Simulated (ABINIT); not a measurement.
# Barium (Im-3m): phonons and their coupling to the electrons, part 4 of 5

Aim: phonons of metallic Barium (Im-3m) and how strongly they couple to the electrons.

ABINIT 10.8.3; DFT PBE, scalar-relativistic, plane waves, PseudoDojo norm-conserving pseudopotentials.

So far. Step 7 (Interpolated phonon bands): All branches are real along the path. Step 8 (Density of states): At 300 K the heat capacity has reached 99 % of the Dulong-Petit value. The relaxed cell has a = 5.028 Å (conventional setting).

The database entry behind the starting cell differs from later determinations by our own check (0.1 to 0.3 % short, probably kX units), so it need not match the best structure at ambient conditions.

## (10) Coupling on the Fermi surface

The double-delta sum over the Fermi surface is done by tetrahedra, which need no width.

Input file eph.abi:

```
# electron-phonon driver
optdriver 7
eph_task 1
getwfk_filepath "nscfo_WFK"
getddb_filepath "all_DDB"
getdvdb_filepath "all_DVDB"
ddb_ngqpt 4 4 4
eph_intmeth 2
eph_fsewin 0.15
symdynmat 0
dipdip 0
dipquad 0
quadquad 0
ph_ngqpt 12 12 12
ph_nqshift 1
ph_qshift 0.0 0.0 0.0
ph_intmeth 1
ph_smear 3.0 meV
ph_ndivsm 8
ph_nqpath 6
ph_qpath 
    0.0 0.0 0.0
    0.5 -0.5 0.5
    0.0 0.0 0.5
    0.0 0.0 0.0
    0.25 0.25 0.25
    0.5 -0.5 0.5
prtphdos 0

# basis, mesh and filling
ecut 21.5
ngkpt 24 24 24
nshiftk 1
shiftk 0.0 0.0 0.0
istwfk *1
occopt 7
tsmear 0.01
nband 11
nstep 100
diemac 1000000.0
prtebands 0
prtgsr 0

# cell and atoms
acell 3*1.0 Angstrom
rprim 
    -2.514019909 2.514019909 2.514019909
    2.514019909 -2.514019909 2.514019909
    2.514019909 2.514019909 -2.514019909
ntypat 1
znucl 56
natom 1
typat 1
xred 
    0.0 0.0 0.0
pp_dirpath "./pseudo"
pseudos "Ba.upf"
```

The run is started by

```console
$ mrgdv merge all_DVDB dfpt_gammao_POT1 dfpt_qo_DS1_POT1 dfpt_qo_DS1_POT2 dfpt_qo_DS2_POT1 dfpt_qo_DS2_POT2 dfpt_qo_DS3_POT1 dfpt_qo_DS3_POT3 dfpt_qo_DS4_POT1 dfpt_qo_DS5_POT1 dfpt_qo_DS6_POT1 dfpt_qo_DS6_POT3 dfpt_qo_DS7_POT1
$ OMP_NUM_THREADS=1 mpirun -n 4 abinit eph.abi > eph.log
```

eph.abo, the main output file:

```text
[banners, grids, parts of the stress and lines that vanish by symmetry left out]
- input  file    -> eph.abi
- output file    -> eph.abo
- root for input  files -> ephi
- root for output files -> epho

 Symmetries : space group Im -3 m (#229); Bravais cI (body-center cubic)
================================================================================
 Values of the parameters that define the memory need of the present run
     intxc =       0    ionmov =       0      iscf =       7    lmnmax =       6
     lnmax =       6     mgfft =      36  mpssoang =       3    mqgrid =    3001
     natom =       1  nloc_mem =       1    nspden =       1   nspinor =       1
    nsppol =       1      nsym =      48    n1xccc =    2501    ntypat =       1
    occopt =       7   xclevel =       2
-    mband =          11        mffmem =           1         mkmem =         104
       mpw =        2093          nfft =       46656          nkpt =         413
================================================================================
================================================================================

--------------------------------------------------------------------------------
------------- Echo of variables that govern the present computation ------------
--------------------------------------------------------------------------------
-
- outvars: echo of selected default values
-   iomode0 =  0 , fftalg0 =312 , wfoptalg0 =  0
-
- outvars: echo of global parameters not present in the input file
-  max_nthreads =    1
-
 -outvars: echo values of preprocessed input variables --------
            acell      1.8897261259E+00  1.8897261259E+00  1.8897261259E+00 Bohr
              amu      1.37327000E+02
        ddb_ngqpt        4    4    4
           dipdip           0
          dipquad           0
             ecut      2.15000000E+01 Hartree
       eph_fsewin      1.50000000E-01 Hartree
-          fftalg         312
           istwfk        1    0    0    0    0    0    0    0    0    0
                         0    0    1    0    0    0    0    0    0    0
                         0    0    0    0    0    0    0    0    0    0
                         0    0    0    0    0    0    0    0    0    0
                         0    0    0    0    0    0    0    0    0    0
                       outvar_i_n : Printing only first  50 k-points.
              ixc     -101130
              kpt      0.00000000E+00  0.00000000E+00  0.00000000E+00
                       4.16666667E-02  0.00000000E+00  0.00000000E+00
                       8.33333333E-02  0.00000000E+00  0.00000000E+00
                       1.25000000E-01  0.00000000E+00  0.00000000E+00
                       [...]
                       outvar_i_n : Printing only first  50 k-points.
         kptrlatt       24    0    0      0   24    0      0    0   24
          kptrlen      1.97487426E+02
P           mkmem         104
            natom           1
            nband          11
            ngfft          36      36      36
             nkpt         413
            nstep         100
             nsym          48
           ntypat           1
              occ      2.000000  2.000000  2.000000  2.000000  2.000000  0.000000
                       0.000000  0.000000  0.000000  0.000000  0.000000
                       2.000000  2.000000  2.000000  2.000000  2.000000  0.000000
                       0.000000  0.000000  0.000000  0.000000  0.000000
                       [...]
                       prtocc : prtvol=0, do not print more k-points.
           occopt           7
        optdriver           7
       ph_intmeth        1
        ph_ndivsm           8
         ph_ngqpt       12   12   12
        ph_nqpath           6
         ph_smear      1.10247967E-04 Hartree
        prtebands           0
           prtgsr           0
         prtphdos           0
         quadquad           0
            rprim     -2.5140199090E+00  2.5140199090E+00  2.5140199090E+00
                       2.5140199090E+00 -2.5140199090E+00  2.5140199090E+00
                       2.5140199090E+00  2.5140199090E+00 -2.5140199090E+00
          spgroup         229
        symdynmat        0
           symrel      1  0  0   0  1  0   0  0  1      -1  0  0   0 -1  0   0  0 -1
                      -1 -1 -1   0  0  1   0  1  0       1  1  1   0  0 -1   0 -1  0
                       0  1  0   1  0  0  -1 -1 -1       0 -1  0  -1  0  0   1  1  1
                       0  0  1  -1 -1 -1   1  0  0       0  0 -1   1  1  1  -1  0  0
                       [...]
            typat      1
              wtk        0.00007    0.00087    0.00087    0.00087    0.00087    0.00087
                         0.00087    0.00087    0.00087    0.00087    0.00087    0.00087
                         0.00043    0.00174    0.00347    0.00347    0.00347    0.00347
                         0.00347    0.00347    0.00347    0.00347    0.00347    0.00347
                       [...]
                       outvars : Printing only first  50 k-points.
            znucl       56.00000

================================================================================

 chkinp: Checking input parameters for consistency.

================================================================================
== DATASET  1 ==================================================================
-   mpi_nproc: 4, omp_nthreads: 1 (-1 if OMP is not activated)

--- !DatasetInfo
iteration_state: {dtset: 1, }
dimensions: {natom: 1, nkpt: 413, mband: 11, nsppol: 1, nspinor: 1, nspden: 1, mpw: 2093, }
cutoff_energies: {ecut:  21.5, pawecutdg:  -1.0, }
electrons: {nelect:   1.00000000E+01, charge:   0.00000000E+00, occopt:   7.00000000E+00, tsmear:   1.00000000E-02, }
meta: {optdriver: 7, eph_task: 1, }
...

 mkfilename: getwfk from: nscfo_WFK

 mkfilename: getddb from: all_DDB

 mkfilename: getdvdb from: all_DVDB

- Reading GS states from WFK file: nscfo_WFK
- Reading DDB from file: all_DDB
- Reading DVDB from file: all_DVDB

  ==== Info on the Cryst% object ====
 Real(R)+Recip(G) space primitive vectors, cartesian coordinates (Bohr,Bohr^-1):
 R(1)= -4.7508091  4.7508091  4.7508091  G(1)=  0.0000000  0.1052452  0.1052452
 R(2)=  4.7508091 -4.7508091  4.7508091  G(2)=  0.1052452  0.0000000  0.1052452
 R(3)=  4.7508091  4.7508091 -4.7508091  G(3)=  0.1052452  0.1052452  0.0000000
 Unit cell volume ucvol=  4.2890660E+02 bohr^3
 Angles (23,13,12)=  1.09471221E+02  1.09471221E+02  1.09471221E+02 degrees
 Time-reversal symmetry is present
 Reduced atomic positions [iatom, xred, symbol]:
    1)    0.0000000  0.0000000  0.0000000  Ba

 DDB file with 8 blocks has been read.
- Cannot find dielectric tensor and Born effective charges in DDB file: all_DDB
 Values initialized with zeros.
- Cannot find quadrupole tensor in DDB file: all_DDB
 Values initialized with zeros.
       Homogeneous q point set in the B.Z.
 Grid q points  :       64
  1)   0.00000000E+00  0.00000000E+00  0.00000000E+00
  2)   2.50000000E-01  0.00000000E+00  0.00000000E+00
  3)   5.00000000E-01  0.00000000E+00  0.00000000E+00
  4)  -2.50000000E-01  0.00000000E+00  0.00000000E+00
  5)   0.00000000E+00  2.50000000E-01  0.00000000E+00
  6)   2.50000000E-01  2.50000000E-01  0.00000000E+00
  7)   5.00000000E-01  2.50000000E-01  0.00000000E+00
  8)  -2.50000000E-01  2.50000000E-01  0.00000000E+00
  9)   0.00000000E+00  5.00000000E-01  0.00000000E+00
 10)   2.50000000E-01  5.00000000E-01  0.00000000E+00
 11)   5.00000000E-01  5.00000000E-01  0.00000000E+00
 12)  -2.50000000E-01  5.00000000E-01  0.00000000E+00
 13)   0.00000000E+00 -2.50000000E-01  0.00000000E+00
 14)   2.50000000E-01 -2.50000000E-01  0.00000000E+00
[...]
58)   2.50000000E-01  5.00000000E-01 -2.50000000E-01
 59)   5.00000000E-01  5.00000000E-01 -2.50000000E-01
 60)  -2.50000000E-01  5.00000000E-01 -2.50000000E-01
 61)   0.00000000E+00 -2.50000000E-01 -2.50000000E-01
 62)   2.50000000E-01 -2.50000000E-01 -2.50000000E-01
 63)   5.00000000E-01 -2.50000000E-01 -2.50000000E-01
 64)  -2.50000000E-01 -2.50000000E-01 -2.50000000E-01

 The interatomic forces have been obtained

--- Pseudopotential description ------------------------------------------------
- pspini: atom type   1  psp file is ./pseudo/Ba.upf

   2.67515015E+02                                ecore*ucvol(ha*bohr**3)
--------------------------------------------------------------------------------

 Linear tetrahedron method.
 Mesh step:  10.0 (meV) with npts: 4038
 From emin: -27.3 to emax:  13.1 (eV)
 Number of k-points in the IBZ: 413
 Fermi level:   4.09566082E+00 (eV)
 Total electron DOS at Fermi level in states/eV:   1.19556399E+00
 Total number of electrons at eF:   10.0

- Writing electron DOS to file: epho_EDOS

 ==== Fermi surface info ====
 FS integration done with tetrahedron method
 Total number of k-points in the full mesh: 13824
 For spin: 1
    Number of BZ k-points close to the Fermi surface: 13824 [100.0 %]
    Maximum number of bands crossing the Fermi level: 6
    min band: 5
    Max band: 10

 q-point =    0.000000E+00    0.000000E+00    0.000000E+00
 Mode number    Frequency (Ha)  Linewidth (Ha)  Lambda(q,n)
    1        0.000000E+00    0.000000E+00    0.000000E+00
    2        0.000000E+00    0.000000E+00    0.000000E+00
    3        0.000000E+00    0.000000E+00    0.000000E+00

 q-point =    2.500000E-01    0.000000E+00    0.000000E+00
 Mode number    Frequency (Ha)  Linewidth (Ha)  Lambda(q,n)
    1        7.668464E-05    5.662700E-09    9.421791E-03
    2        1.641758E-04    2.682634E-08    9.738000E-03
    3        2.329370E-04    3.177235E-07    5.729264E-02

 q-point =    5.000000E-01    0.000000E+00    0.000000E+00
 Mode number    Frequency (Ha)  Linewidth (Ha)  Lambda(q,n)
    1        1.069329E-04    1.272526E-06    1.088856E+00
    2        2.350804E-04    4.228856E-07    7.487154E-02
    3        3.342757E-04    5.531977E-07    4.843924E-02

 q-point =    2.500000E-01    2.500000E-01    0.000000E+00
 Mode number    Frequency (Ha)  Linewidth (Ha)  Lambda(q,n)
    1        1.554025E-04    3.306400E-07    1.339572E-01
    2        2.423660E-04    3.619951E-07    6.029565E-02
    3        3.108480E-04    5.541432E-07    5.611160E-02

 q-point =    2.500000E-01    2.500000E-01    2.500000E-01
 Mode number    Frequency (Ha)  Linewidth (Ha)  Lambda(q,n)
    1        2.545738E-04    1.683979E-06    2.542353E-01
    2        2.545738E-04    1.704271E-06    2.572988E-01
[...]
q-point =   -2.500000E-01    2.500000E-01    2.500000E-01
 Mode number    Frequency (Ha)  Linewidth (Ha)  Lambda(q,n)
[...]
3        2.298076E-04    3.193993E-07    5.917415E-02

 q-point =    5.000000E-01    5.000000E-01    2.500000E-01
 Mode number    Frequency (Ha)  Linewidth (Ha)  Lambda(q,n)
    1        2.092264E-04    1.377983E-07    3.079906E-02
    2        2.834696E-04    1.053983E-07    1.283357E-02
    3        3.347317E-04    4.494218E-08    3.924525E-03

 q-point =    5.000000E-01    5.000000E-01    5.000000E-01
 Mode number    Frequency (Ha)  Linewidth (Ha)  Lambda(q,n)
    1        3.356677E-04    4.455157E-07    3.868748E-02
    2        3.356677E-04    4.455155E-07    3.868747E-02
    3        3.356677E-04    4.511630E-07    3.917788E-02

 lambda=   0.2920

== END DATASET(S) ==============================================================
================================================================================

 -outvars: echo values of variables after computation
            acell      1.8897261259E+00  1.8897261259E+00  1.8897261259E+00 Bohr
           etotal      0.0000000000E+00
            fcart      0.0000000000E+00  0.0000000000E+00  0.0000000000E+00
           strten      0.0000000000E+00  0.0000000000E+00  0.0000000000E+00
================================================================================
```

The job ended after 81 s (4 MPI ranks of Arm Neoverse V2, shared host).

Numbers from this step:

```
electron-phonon coupling constant                   : 0.292
density of states at the Fermi level                : 1.196 states/eV/cell
logarithmic mean frequency weighted by the coupling : 53.5 K
```

Couplings of single modes at the solved wavevectors; frequencies and widths converted from Hartree. Mode couplings:

| q (fractions) | mode | frequency (cm⁻¹) | lambda | linewidth (GHz) |
| --- | --- | --- | --- | --- |
| 0.25 0 0 | 1 | 16.8 | 0.0094 | 0.04 |
| 0.25 0 0 | 2 | 36 | 0.0097 | 0.18 |
| 0.25 0 0 | 3 | 51.1 | 0.0573 | 2.09 |
| 0.5 0 0 | 1 | 23.5 | 1.089 | 8.37 |
| 0.5 0 0 | 2 | 51.6 | 0.0749 | 2.78 |
| 0.5 0 0 | 3 | 73.4 | 0.0484 | 3.64 |
| 0.25 0.25 0 | 1 | 34.1 | 0.134 | 2.18 |
| 0.25 0.25 0 | 2 | 53.2 | 0.0603 | 2.38 |
| 0.25 0.25 0 | 3 | 68.2 | 0.0561 | 3.65 |
| 0.25 0.25 0.25 | 1 | 55.9 | 0.2542 | 11.08 |
| 0.25 0.25 0.25 | 2 | 55.9 | 0.2573 | 11.21 |
| 0.25 0.25 0.25 | 3 | 55.9 | 0.2651 | 11.55 |
| -0.25 0.25 0.25 | 1 | 46.8 | 0.2604 | 7.96 |
| -0.25 0.25 0.25 | 2 | 50.4 | 0.0556 | 1.98 |
| -0.25 0.25 0.25 | 3 | 50.4 | 0.0592 | 2.1 |
| 0.5 0.5 0.25 | 1 | 45.9 | 0.0308 | 0.91 |
| 0.5 0.5 0.25 | 2 | 62.2 | 0.0128 | 0.69 |
| 0.5 0.5 0.25 | 3 | 73.5 | 0.0039 | 0.3 |
| 0.5 0.5 0.5 | 1 | 73.7 | 0.0387 | 2.93 |
| 0.5 0.5 0.5 | 2 | 73.7 | 0.0387 | 2.93 |
| 0.5 0.5 0.5 | 3 | 73.7 | 0.0392 | 2.97 |

ω_log is not in the output file: it is worked out here from the mode couplings with the weights of the stars. The run also writes an interpolated α²F; it is smeared by 3 meV, which distorts soft spectra, and is not used here.

λ sums to 0.29 on the q mesh, where the acoustic modes at Γ count as zero; the strongest single coupling, 1.1, is that of mode 1 at q = (0.5 0 0) (the Gaussian sums give totals of 0.25 and 0.41).

(Part 4 of 5 ends here.)

[Host names and launcher messages were left out of these logs when they were recorded.]

[Logs are printed without paths, hosts, clocks, repeated set-up lines and the standing remarks that a program may print on its own settings, such as how far it seeks lower states.]

[Hosts, paths, dates, database ids (printed as entryN), source tags and the programs' standing remarks are cut or masked in the printed files.]
